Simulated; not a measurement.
## C (Fd-3m): C_i (10-fold void), q = 0

How does the lattice of C (Fd-3m) respond to C_i (10-fold void) at charge 0, and which states lie at the filling edge? The model is a cell of 128 host atoms with 1 C put in.

Calculated with an electronic-structure code; plane-wave PAW DFT, PBEsol; relaxation and single points of a defect supercell.

## Step 1: Set-up

The cell holds 129 atoms: 129 C. Its edges and angles: a = 10.052 Å, b = 10.052 Å, c = 10.052 Å, α = 60.0°, β = 60.0°, γ = 60.0°. It derives from C (space group Fd-3m). Nearest the centre at fractional (0.188, 0.688, 0.688): C129 at 0.00 Å, C63 at 1.54 Å, C31 at 1.54 Å, C61 at 1.54 Å, C55 at 1.54 Å, C56 at 1.78 Å, C62 at 1.78 Å, C32 at 1.78 Å.

The host's dielectric constants go in as inputs: 5.87 for the electrons alone, 5.87 with the ions, from a response run on this crystal (DFPT, PBEsol) at that run's own cell.

The cell's shortest repeat is 10.1 Å.

The run is spin-polarised, with the moment locked to 2 μB.

## Step 2: Geometry, PBEsol

Random displacements of about 0.05 Å break the site symmetry at the start, so that the relaxation can reach a distorted minimum if there is one. Forces are taken at one point at (¼, ¼, ¼). The moment is locked at 2 μB to get this spin state; other moments, where tried, are runs of their own.

File q0_M2.relax/input.yaml:

```yaml
crystal:
  lattice:
    - [0.0, 7.107606, 7.107606]
    - [7.107606, 0.0, 7.107606]
    - [7.107606, 7.107606, 0.0]
  atoms:
    - { symbol: C, position: [0.0, 0.0, 0.0] }
    - { symbol: C, position: [0.0625, 0.0625, 0.0625] }
[... 2 atom lines left out ...]
    - { symbol: C, position: [0.0, 0.0, 0.5] }
    - { symbol: C, position: [0.0625, 0.0625, 0.5625] }
    - { symbol: C, position: [0.0, 0.0, 0.75] }
[... 9 atom lines left out ...]
    - { symbol: C, position: [0.0, 0.5, 0.0] }
    - { symbol: C, position: [0.0625, 0.5625, 0.0625] }
[... 3 atom lines left out ...]
    - { symbol: C, position: [0.0625, 0.5625, 0.5625] }
    - { symbol: C, position: [0.0, 0.5, 0.75] }
    - { symbol: C, position: [0.0625, 0.5625, 0.8125] }
    - { symbol: C, position: [0.0, 0.75, 0.0] }
[... 3 atom lines left out ...]
    - { symbol: C, position: [0.0, 0.75, 0.5] }
    - { symbol: C, position: [0.0625, 0.8125, 0.5625] }
    - { symbol: C, position: [0.0, 0.75, 0.75] }
    - { symbol: C, position: [0.0625, 0.8125, 0.8125] }
[... 2 atom lines left out ...]
    - { symbol: C, position: [0.25, 0.0, 0.25] }
[... 1 atom line left out ...]
    - { symbol: C, position: [0.25, 0.0, 0.5] }
[... 1 atom line left out ...]
    - { symbol: C, position: [0.25, 0.0, 0.75] }
[... 1 atom line left out ...]
    - { symbol: C, position: [0.25, 0.25, 0.0] }
[... 5 atom lines left out ...]
    - { symbol: C, position: [0.25, 0.25, 0.75] }
    - { symbol: C, position: [0.3125, 0.3125, 0.8125] }
    - { symbol: C, position: [0.25, 0.5, 0.0] }
    - { symbol: C, position: [0.3125, 0.5625, 0.0625] }
[... 2 atom lines left out ...]
    - { symbol: C, position: [0.25, 0.5, 0.5] }
    - { symbol: C, position: [0.3125, 0.5625, 0.5625] }
    - { symbol: C, position: [0.25, 0.5, 0.75] }
    - { symbol: C, position: [0.3125, 0.5625, 0.8125] }
    - { symbol: C, position: [0.25, 0.75, 0.0] }
[... 1 atom line left out ...]
    - { symbol: C, position: [0.25, 0.75, 0.25] }
    - { symbol: C, position: [0.3125, 0.8125, 0.3125] }
    - { symbol: C, position: [0.25, 0.75, 0.5] }
    - { symbol: C, position: [0.3125, 0.8125, 0.5625] }
    - { symbol: C, position: [0.25, 0.75, 0.75] }
    - { symbol: C, position: [0.3125, 0.8125, 0.8125] }
[... 14 atom lines left out ...]
    - { symbol: C, position: [0.5, 0.25, 0.75] }
[... 5 atom lines left out ...]
    - { symbol: C, position: [0.5, 0.5, 0.5] }
    - { symbol: C, position: [0.5625, 0.5625, 0.5625] }
    - { symbol: C, position: [0.5, 0.5, 0.75] }
[... 3 atom lines left out ...]
    - { symbol: C, position: [0.5, 0.75, 0.25] }
[... 1 atom line left out ...]
    - { symbol: C, position: [0.5, 0.75, 0.5] }
[... 1 atom line left out ...]
    - { symbol: C, position: [0.5, 0.75, 0.75] }
[... 7 atom lines left out ...]
    - { symbol: C, position: [0.75, 0.0, 0.75] }
[... 10 atom lines left out ...]
    - { symbol: C, position: [0.8125, 0.5625, 0.0625] }
[... 6 atom lines left out ...]
    - { symbol: C, position: [0.75, 0.75, 0.0] }
[... 5 atom lines left out ...]
    - { symbol: C, position: [0.75, 0.75, 0.75] }
    - { symbol: C, position: [0.8125, 0.8125, 0.8125] }
    - { symbol: C, position: [0.1875, 0.6875, 0.6875] }
  host:
    repeats: [4, 4, 4]
    atoms:
      - { symbol: C, position: [0.0, 0.0, 0.0] }
      - { symbol: C, position: [0.25, 0.25, 0.25] }
basis:
  ecutwfc: 420
  xc_grid: 2
hamiltonian:
  xc: pbesol
kpoints:
  mp_grid: { grid: [1, 1, 1], shift: [0.25, 0.25, 0.25] }
magnetization:
  spin_polarized: true
  initial_magnetization: 2
  spin_locking: { lock_magnetization: hard }
scf:
  occupations: { method: fixed }
  max_iter: 80
output:
  forces: true
  charged_corrections:
    epsilon: 5.87
    static_epsilon: 5.87
    defect_position: [0.1875, 0.6875, 0.6875]
relax:
  f_tol: 0.02
  max_steps: 80
  random_displacement: { amplitude: 0.05, seed: 6624 }
checkpoint:
  write: "../q0_M2.relax.run"
  compress: false
  write_wavefunctions: true
  write_every: 100000
```

Launch:

```bash
dft run input.yaml --threads 8 --pin off --max-ram 22609MiB --backend cpu --events-out ev --progress --plain --runs-dir out
```

Numbers of over 12 decimals in the logs are rounded to 6 here.

Output:

```text
[... repeated set-up lines and file paths are left out, and long positions are rounded to six places ...]
Engine: dft, aarch64-unknown-linux-gnu
Pseudopotentials: kind: paw
Pseudopotential: C, paw, valence charge 4, recommended cutoff 420 eV (normal), C.paw
Functional definition: PBEsol
  exchange = pbesol_x
  correlation = pbesol_c
Crystal: 129 atoms, lattice volume = 718.125 Å³
Basis set: ecut = 420 eV, 14163 PW (Γ), exchange–correlation on 144×144×144 points (8 copies of the dense FFT grid, shifted against one another)
Bands: 388, of which v1, the nominal top of the filled ones, is band 258 counted from 1 (257 counted from 0)
Symmetry: 1 space group operations
k-points: 1
Non-local potential: C, projectors of the file, l = 0: 2, l = 1: 2, l = 2: 1
PAW form: soft (Blöchl's): semilocal exchange-correlation on the pseudo side does not see the compensation charge
PAW frozen core: C, regenerated for the run's functional, and the local potential with it (the file was generated under x = pbe(κ = 0.804, μ = 0.219515), c = pbe(β = 0.066725))
PAW one-centre angular grid: C, 110 points (default); XC on 64 Gauss nodes
Initial density: superposition of atomic densities (chi_scale 0.1, normalization cell)
Starting moments: Σ|m| = 2 μB on 129 of 129 sites
Initial wavefunctions: pseudopotential atomic-orbital guess
Functional: x = pbesol(κ = 0.804, μ = 0.123457), c = pbesol(β = 0.046)
SCF iter   1: F=—  HF=-31820.562797 eV  |F-HF|=—  |Δ(HF+E_count)|=         —  Δρ=7.18e-2 (↑7.18e-2 ↓7.10e-2)  dr2=1.02e2  dr2_m=3.74e-1  M=2.000 μB ∫|m|=2.001 μB  β_m=0.30  ethr=3.10e-3  ⟨swp⟩=5.0  Hψ=2634  notcnv=0  defer=240
preconditioner: auto → Resta (q_TF=auto, 2.582 Å⁻¹)  ε∞=4.3  [insulator: Δε(μ)=0.223 eV  Ē_g=17.235 eV  n_scr=180 (ndim 8)  ℏωp=31.5 eV  f_vac=0.000  ε∞_Penn≈4.3]
spin=Collinear: Resta preconditioning applied to the charge; magnetization (m = ρ↑ − ρ↓) channel mixes plain (no charge-response kernel on spin).
SCF iter   2: F=—  HF=-31804.923937 eV  |F-HF|=—  |Δ(HF+E_count)|=    1.56e1  Δρ=5.20e-2 (↑5.20e-2 ↓5.15e-2)  dr2=5.47e1  dr2_m=1.98e-1  M=2.000 μB ∫|m|=2.005 μB  β_m=0.65  ethr=3.10e-3  ⟨swp⟩=3.0  Hψ=1303  notcnv=0  defer=254
SCF iter   3: F=—  HF=-31785.703188 eV  |F-HF|=—  |Δ(HF+E_count)|=    1.92e1  Δρ=3.94e-3 (↑3.94e-3 ↓3.80e-3)  dr2=1.93e-1  dr2_m=2.06e-3  M=2.000 μB ∫|m|=2.092 μB  β_m=0.77  ethr=3.10e-3  ⟨swp⟩=2.5  Hψ=1055  notcnv=0  defer=255
SCF iter   4: F=—  HF=-31785.877454 eV  |F-HF|=—  |Δ(HF+E_count)|=   1.74e-1  Δρ=1.50e-3 (↑1.50e-3 ↓1.41e-3)  dr2=4.32e-2  dr2_m=3.38e-4  M=2.000 μB ∫|m|=2.078 μB  β_m=0.83  ethr=3.75e-5  ⟨swp⟩=4.0  Hψ=1315  notcnv=0  defer=256
SCF iter   5: F=—  HF=-31785.893270 eV  |F-HF|=—  |Δ(HF+E_count)|=   1.58e-2  Δρ=5.05e-4 (↑5.05e-4 ↓3.52e-4)  dr2=7.48e-3  dr2_m=1.61e-4  M=2.000 μB ∫|m|=2.080 μB  β_m=0.75  ethr=8.38e-6  ⟨swp⟩=3.0  Hψ=1015  notcnv=0  defer=256
SCF iter   6: F=—  HF=-31785.892267 eV  |F-HF|=—  |Δ(HF+E_count)|=   1.00e-3  Δρ=7.21e-5 (↑7.21e-5 ↓6.76e-5)  dr2=1.11e-4  dr2_m=1.97e-6  M=2.000 μB ∫|m|=2.081 μB  β_m=0.74  ethr=1.45e-6  ⟨swp⟩=2.0  Hψ=987  notcnv=0  defer=256
SCF iter   7: F=—  HF=-31785.892331 eV  |F-HF|=—  |Δ(HF+E_count)|=   6.45e-5  Δρ=2.42e-5 (↑2.42e-5 ↓2.40e-5)  dr2=5.60e-6  dr2_m=3.00e-7  M=2.000 μB ∫|m|=2.081 μB  β_m=0.86  ethr=1.94e-9  ⟨swp⟩=2.0  Hψ=2088  notcnv=0
SCF iter   8: F=-31785.892342 eV  HF=-31785.892343 eV  |F-HF|=2.20e-7  |Δ(HF+E_count)|=   1.15e-5  Δρ=5.20e-6 (↑5.20e-6 ↓4.86e-6)  dr2=5.46e-7  dr2_m=2.92e-8  M=2.000 μB ∫|m|=2.082 μB  ethr=1.08e-9  ⟨swp⟩=3.0  Hψ=1615  notcnv=0
SCF 1 converged in 8 iterations: F = -31785.892342 eV  dr2 = 5.46e-7
  greatest PAW one-centre occupation: 0.819 electrons in one spin orbital (limit 2), on the C atom at site 128 (counted from 0), in its partial waves of l = 0
relax step   1: F+E_penalty+E_count = -31785.89234234 eV  Δ(F+E_penalty+E_count) = +0.000e0 eV  max|allowed force component| = 6.456e0 eV/Å  Δτ_max = 0.0000 Å  (8 SCF iters, dr2 threshold 1.00e-5 eV, accepted)
[... the SCF cycles and remarks between the steps are left out from here to the last step ...]
relax step   2: F+E_penalty+E_count = -31792.84859129 eV  Δ(F+E_penalty+E_count) = -6.956e0 eV  max|allowed force component| = 4.203e0 eV/Å  Δτ_max = 0.0803 Å  (6 SCF iters, dr2 threshold 1.00e-4 eV, accepted)
relax step   3: F+E_penalty+E_count = -31795.01904960 eV  Δ(F+E_penalty+E_count) = -2.170e0 eV  max|allowed force component| = 3.146e0 eV/Å  Δτ_max = 0.2000 Å  (8 SCF iters, dr2 threshold 1.00e-4 eV, accepted)
relax step   4: F+E_penalty+E_count = -31796.18700113 eV  Δ(F+E_penalty+E_count) = -1.168e0 eV  max|allowed force component| = 5.412e0 eV/Å  Δτ_max = 0.2000 Å  (7 SCF iters, dr2 threshold 1.00e-4 eV, accepted)
relax step   5: F+E_penalty+E_count = -31797.59855371 eV  Δ(F+E_penalty+E_count) = -1.412e0 eV  max|allowed force component| = 5.934e0 eV/Å  Δτ_max = 0.1949 Å  (7 SCF iters, dr2 threshold 1.00e-4 eV, accepted)
relax step   6: F+E_penalty+E_count = -31799.27167165 eV  Δ(F+E_penalty+E_count) = -1.673e0 eV  max|allowed force component| = 5.252e0 eV/Å  Δτ_max = 0.1949 Å  (7 SCF iters, dr2 threshold 1.00e-4 eV, accepted)
relax step   7: F+E_penalty+E_count = -31800.90396379 eV  Δ(F+E_penalty+E_count) = -1.632e0 eV  max|allowed force component| = 3.161e0 eV/Å  Δτ_max = 0.2000 Å  (6 SCF iters, dr2 threshold 1.00e-4 eV, accepted)
relax step   8: F+E_penalty+E_count = -31802.05197965 eV  Δ(F+E_penalty+E_count) = -1.148e0 eV  max|allowed force component| = 4.300e0 eV/Å  Δτ_max = 0.1961 Å  (6 SCF iters, dr2 threshold 1.00e-4 eV, accepted)
relax step   9: F+E_penalty+E_count = -31802.77239631 eV  Δ(F+E_penalty+E_count) = -7.204e-1 eV  max|allowed force component| = 1.680e0 eV/Å  Δτ_max = 0.2000 Å  (6 SCF iters, dr2 threshold 1.00e-4 eV, accepted)
relax step  10: F+E_penalty+E_count = -31803.59424805 eV  Δ(F+E_penalty+E_count) = -8.219e-1 eV  max|allowed force component| = 2.017e0 eV/Å  Δτ_max = 0.2000 Å  (6 SCF iters, dr2 threshold 1.00e-4 eV, accepted)
relax step  11: F+E_penalty+E_count = -31803.90855682 eV  Δ(F+E_penalty+E_count) = -3.143e-1 eV  max|allowed force component| = 2.610e0 eV/Å  Δτ_max = 0.0442 Å  (5 SCF iters, dr2 threshold 1.00e-4 eV, accepted)
relax step  12: F+E_penalty+E_count = -31804.48493832 eV  Δ(F+E_penalty+E_count) = -5.764e-1 eV  max|allowed force component| = 1.078e0 eV/Å  Δτ_max = 0.2000 Å  (6 SCF iters, dr2 threshold 1.00e-4 eV, accepted)
relax step  13: F+E_penalty+E_count = -31804.49324798 eV  Δ(F+E_penalty+E_count) = -8.310e-3 eV  max|allowed force component| = 6.034e-1 eV/Å  Δτ_max = 0.0062 Å  (4 SCF iters, dr2 threshold 1.00e-4 eV, accepted)
relax step  14: F+E_penalty+E_count = -31804.51558436 eV  Δ(F+E_penalty+E_count) = -2.234e-2 eV  max|allowed force component| = 5.147e-1 eV/Å  Δτ_max = 0.0408 Å  (5 SCF iters, dr2 threshold 6.21e-5 eV, accepted)
relax step  15: F+E_penalty+E_count = -31804.52634636 eV  Δ(F+E_penalty+E_count) = -1.076e-2 eV  max|allowed force component| = 1.857e-1 eV/Å  Δτ_max = 0.0194 Å  (4 SCF iters, dr2 threshold 8.30e-5 eV, accepted)
relax step  16: F+E_penalty+E_count = -31804.52685093 eV  Δ(F+E_penalty+E_count) = -5.046e-4 eV  max|allowed force component| = 7.669e-2 eV/Å  Δτ_max = 0.0049 Å  (4 SCF iters, dr2 threshold 4.49e-6 eV, accepted)
relax step  17: F+E_penalty+E_count = -31804.52782966 eV  Δ(F+E_penalty+E_count) = -9.787e-4 eV  max|allowed force component| = 7.853e-3 eV/Å  Δτ_max = 0.0020 Å  (4 SCF iters, dr2 threshold 7.66e-7 eV, accepted)
iter 1 solved again at ethr=1.27e-11 eV; its pass at ethr=3.10e-3 eV (dr2=6.54e-8 eV) is discarded
SCF iter   1: F=—  HF=-31804.527830 eV  |F-HF|=—  |Δ(HF+E_count)|=         —  Δρ=2.53e-6 (↑2.31e-6 ↓2.53e-6)  dr2=6.54e-8  dr2_m=1.55e-8  M=2.000 μB ∫|m|=2.059 μB  β_m=0.30  ethr=1.27e-11  ⟨swp⟩=1.0  Hψ=1736  notcnv=0  defer=244
iter 2 did not close the SCF: its close was put off for a magnetic moment that had not settled (scf_convergence_deferred on its scf_iter line)
SCF iter   2: F=-31804.527830 eV  HF=-31804.527830 eV  |F-HF|=4.46e-9  |Δ(HF+E_count)|=   9.28e-9  Δρ=1.90e-6 (↑1.74e-6 ↓1.90e-6)  dr2=3.60e-8  dr2_m=9.03e-9  M=2.000 μB ∫|m|=2.059 μB  β_m=0.65  ethr=1.27e-11  ⟨swp⟩=2.5  Hψ=1302  notcnv=0
SCF iter   3: F=-31804.527830 eV  HF=-31804.527830 eV  |F-HF|=8.00e-11  |Δ(HF+E_count)|=   1.41e-8  Δρ=1.69e-7 (↑1.69e-7 ↓1.58e-7)  dr2=3.58e-10  dr2_m=5.33e-11  M=2.000 μB ∫|m|=2.059 μB  ethr=6.98e-12  ⟨swp⟩=1.0  Hψ=1833  notcnv=0
SCF 18 converged in 3 iterations: F = -31804.527830 eV  dr2 = 3.58e-10
relax step  18: F+E_penalty+E_count = -31804.52782968 eV  Δ(F+E_penalty+E_count) = -1.854e-8 eV  max|allowed force component| = 8.066e-3 eV/Å  Δτ_max = 0.0000 Å  (3 SCF iters, accepted)
NSCF: frozen V_eff on 1 k-points
the band table was solved once a step of the walk had ended and its energy, with any forces and stress, was formed, with the checks that follow a solve (3594 applications of the Hamiltonian). They found nothing against the state; [...]
SCF converged after 3 iterations
Magnetization: 2.0000 μB (259.0000 up, 257.0000 down)
Absolute magnetization: 2.0591 μB (∫|ρ↑−ρ↓|, with the PAW one-centre terms)
Spin contamination: 0.0039 ħ² per cell (⟨S²⟩ above its minimum at these occupations)
Per-site moments (μB) at R_I (Å): [(-8.025620523476427e-6, 0.634292), (0.000205007, 0.633813), (1.4738045458012233e-5, 0.633381), [... 126 left out ...]
Free energy (F): -31804.527830 eV
Harris-Foulkes:  -31804.527830 eV  (|F-HF|=8.00e-11)
Internal energy: -31804.527830 eV  (E = F + TS)
E sigma→0 (E₀):  -31804.527830 eV
Fermi energy:    14.908256 (↑ 14.908256, ↓ 13.400485) eV
--- Per-component energies (eV) ---
  E_band       = 2337.316213
  E_kinetic    = 11980.933804
  E_local      = -7851.453205  (includes V_loc(G=0)·N_el)
  E_nonlocal   = 3461.421167
  E_hartree    = 1716.715342
  E_xc         = -6261.814544
  E_vxc        = -7798.426475  (∫ρ·V_xc dr)
  E_paw        = -12308.949530  (= ΣΔE_a)
  E_vpaw       = -888.590937  (= ΣTr[D̂ρ^β])
  E_aug_tail   = 0.001129  (compensation charges beyond the density's cutoff)
  E_ewald      = -22544.103958
  E_core_change = 2.721965  (= ΣΔE_core)
  E_smearing   = -0.000000  (= −TS)
  E_closure    = 0.000000  (closes the sum)
  Σ components = -31804.527830   (vs F -31804.527830, Δ=0.00e0)
--- Forces (eV/Å), atoms counted from 1 ---
  atom   1  C     -0.00040638     0.00076604     0.00005681
  atom   2  C      0.00115141     0.00072606     0.00075809
  [... 21 atoms left out ...]
  atom  24  C      0.00183330    -0.00167480    -0.00420905
  [... 5 atoms left out ...]
  atom  30  C      0.00064133    -0.00121734    -0.00174228
  atom  31  C      0.00069816     0.00146445     0.00004356
  atom  32  C      0.00324284    -0.00011775     0.00017167
  [... 22 atoms left out ...]
  atom  55  C      0.00158542     0.00569351    -0.00536941
  atom  56  C      0.00012410     0.00281831     0.00107159
  [... 4 atoms left out ...]
  atom  61  C     -0.00327186     0.00047961     0.00088251
  atom  62  C     -0.00150248     0.00226317    -0.00026713
  atom  63  C      0.00076306     0.00020095    -0.00042821
  [... 65 atoms left out ...]
  atom 129  C      0.00344319    -0.00253407     0.00669060
  max |Σ_I F_I| component: 2.64e-5 eV/Å
--- Band table (eV) ---
  k-point 0 ↑: bands = ["-8.0907", "-7.2396", "-6.7575", "-6.6348", [... 380 left out ...] "24.5391", "24.5540", "24.5580", "24.6197"]
  k-point 0 ↓: bands = ["-8.0458", "-7.1862", "-6.6419", "-6.6092", [... 380 left out ...] "24.5519", "24.5656", "24.5827", "24.6324"]
--- Relaxed structure (18 steps of the walk, 18 accepted, 0 SCFs on fresh bases) ---
  F+E_penalty+E_count = -31804.52782968 eV   max|allowed force component| = 8.066e-3 eV/Å
  atoms:
    - { symbol: C, position: [-0.001316, 0.001792, 0.001698] }
    - { symbol: C, position: [0.061826, 0.063986, 0.063899] }
    [... 21 atoms left out ...]
    - { symbol: C, position: [0.052102, 0.566790, 0.823853] }
    [... 5 atoms left out ...]
    - { symbol: C, position: [0.052108, 0.823944, 0.566688] }
    - { symbol: C, position: [-0.007276, 0.755584, 0.755485] }
    - { symbol: C, position: [0.058691, 0.816557, 0.816461] }
    [... 22 atoms left out ...]
    - { symbol: C, position: [0.233516, 0.509283, 0.773483] }
    - { symbol: C, position: [0.307781, 0.566691, 0.823692] }
    [... 4 atoms left out ...]
    - { symbol: C, position: [0.233532, 0.773545, 0.509190] }
    - { symbol: C, position: [0.307783, 0.823788, 0.566587] }
    - { symbol: C, position: [0.246330, 0.755575, 0.755477] }
    [... 65 atoms left out ...]
    - { symbol: C, position: [0.265979, 0.609421, 0.609370] }
```

Run time: 4.7 min. Hardware: 8 threads of Arm Neoverse V2, shared host; peak memory 3.4 GiB; 35 min of CPU time.

The steps of the relaxation:

| step | energy less that of the first step (eV) | largest force component (eV/Å) |
| --- | --- | --- |
| 1 | 0.0000 | 6.4562 |
| 2 | -6.9562 | 4.2031 |
| 3 | -9.1267 | 3.1456 |
| 4 | -10.2947 | 5.4120 |
| 5 | -11.7062 | 5.9340 |
| 6 | -13.3793 | 5.2516 |
| 7 | -15.0116 | 3.1614 |
| 8 | -16.1596 | 4.3003 |
| 9 | -16.8801 | 1.6796 |
| 10 | -17.7019 | 2.0168 |
| 11 | -18.0162 | 2.6101 |
| 12 | -18.5926 | 1.0778 |
| 13 | -18.6009 | 0.6034 |
| 14 | -18.6232 | 0.5147 |
| 15 | -18.6340 | 0.1857 |
| 16 | -18.6345 | 0.0767 |
| 17 | -18.6355 | 0.0079 |
| 18 | -18.6355 | 0.0081 |

The atoms that moved most (Å, from the sites as typed, ahead of the random displacement, the mean shift of all atoms taken out):

| atom | dx | dy | dz | length |
| --- | --- | --- | --- | --- |
| C129 | -1.115 | 0.002 | 0.002 | 1.115 |
| C54 | -0.634 | 0.003 | 0.002 | 0.634 |
| C55 | 0.228 | 0.049 | -0.052 | 0.239 |
| C61 | 0.228 | -0.052 | 0.049 | 0.239 |
| C85 | -0.203 | 0.052 | 0.052 | 0.216 |
| C53 | -0.198 | -0.052 | -0.051 | 0.211 |
| C24 | 0.106 | 0.006 | -0.045 | 0.115 |
| C30 | 0.106 | -0.045 | 0.006 | 0.115 |

The largest force component ends at 0.0081 eV/Å, within the tolerance of 0.02 eV/Å. The energy fell by 18.64 eV, counted from the randomly displaced start.

Neighbours of C129 at the end:

| atom | distance (Å) |
| --- | --- |
| C54 | 1.295 |
| C55 | 1.404 |
| C61 | 1.404 |
| C56 | 2.191 |
| C62 | 2.191 |
| C24 | 2.195 |
| C30 | 2.195 |
| C53 | 2.198 |
| C85 | 2.199 |

Among the bonds that opened: C54–C55 1.54 to 2.20 Å; C54–C61 1.54 to 2.20 Å.

Among the atoms that came to bonding distance: C54–C129 1.30 Å (from 1.78).

(Part 1 of 2 ends here.)

[Logs are printed without paths, hosts, clocks, repeated set-up lines and the standing remarks that a program may print on its own settings, such as how far it seeks lower states.]

[Hosts, paths, dates, database ids (printed as entryN), source tags and the programs' standing remarks are cut or masked in the printed files.]

[A defect's name tells the site on which it was built; relaxed atoms can leave that site.]

[For some hosts the program warned that the k-mesh of the response run may be too coarse for force constants and the static dielectric constant; such warnings are not shown here.]
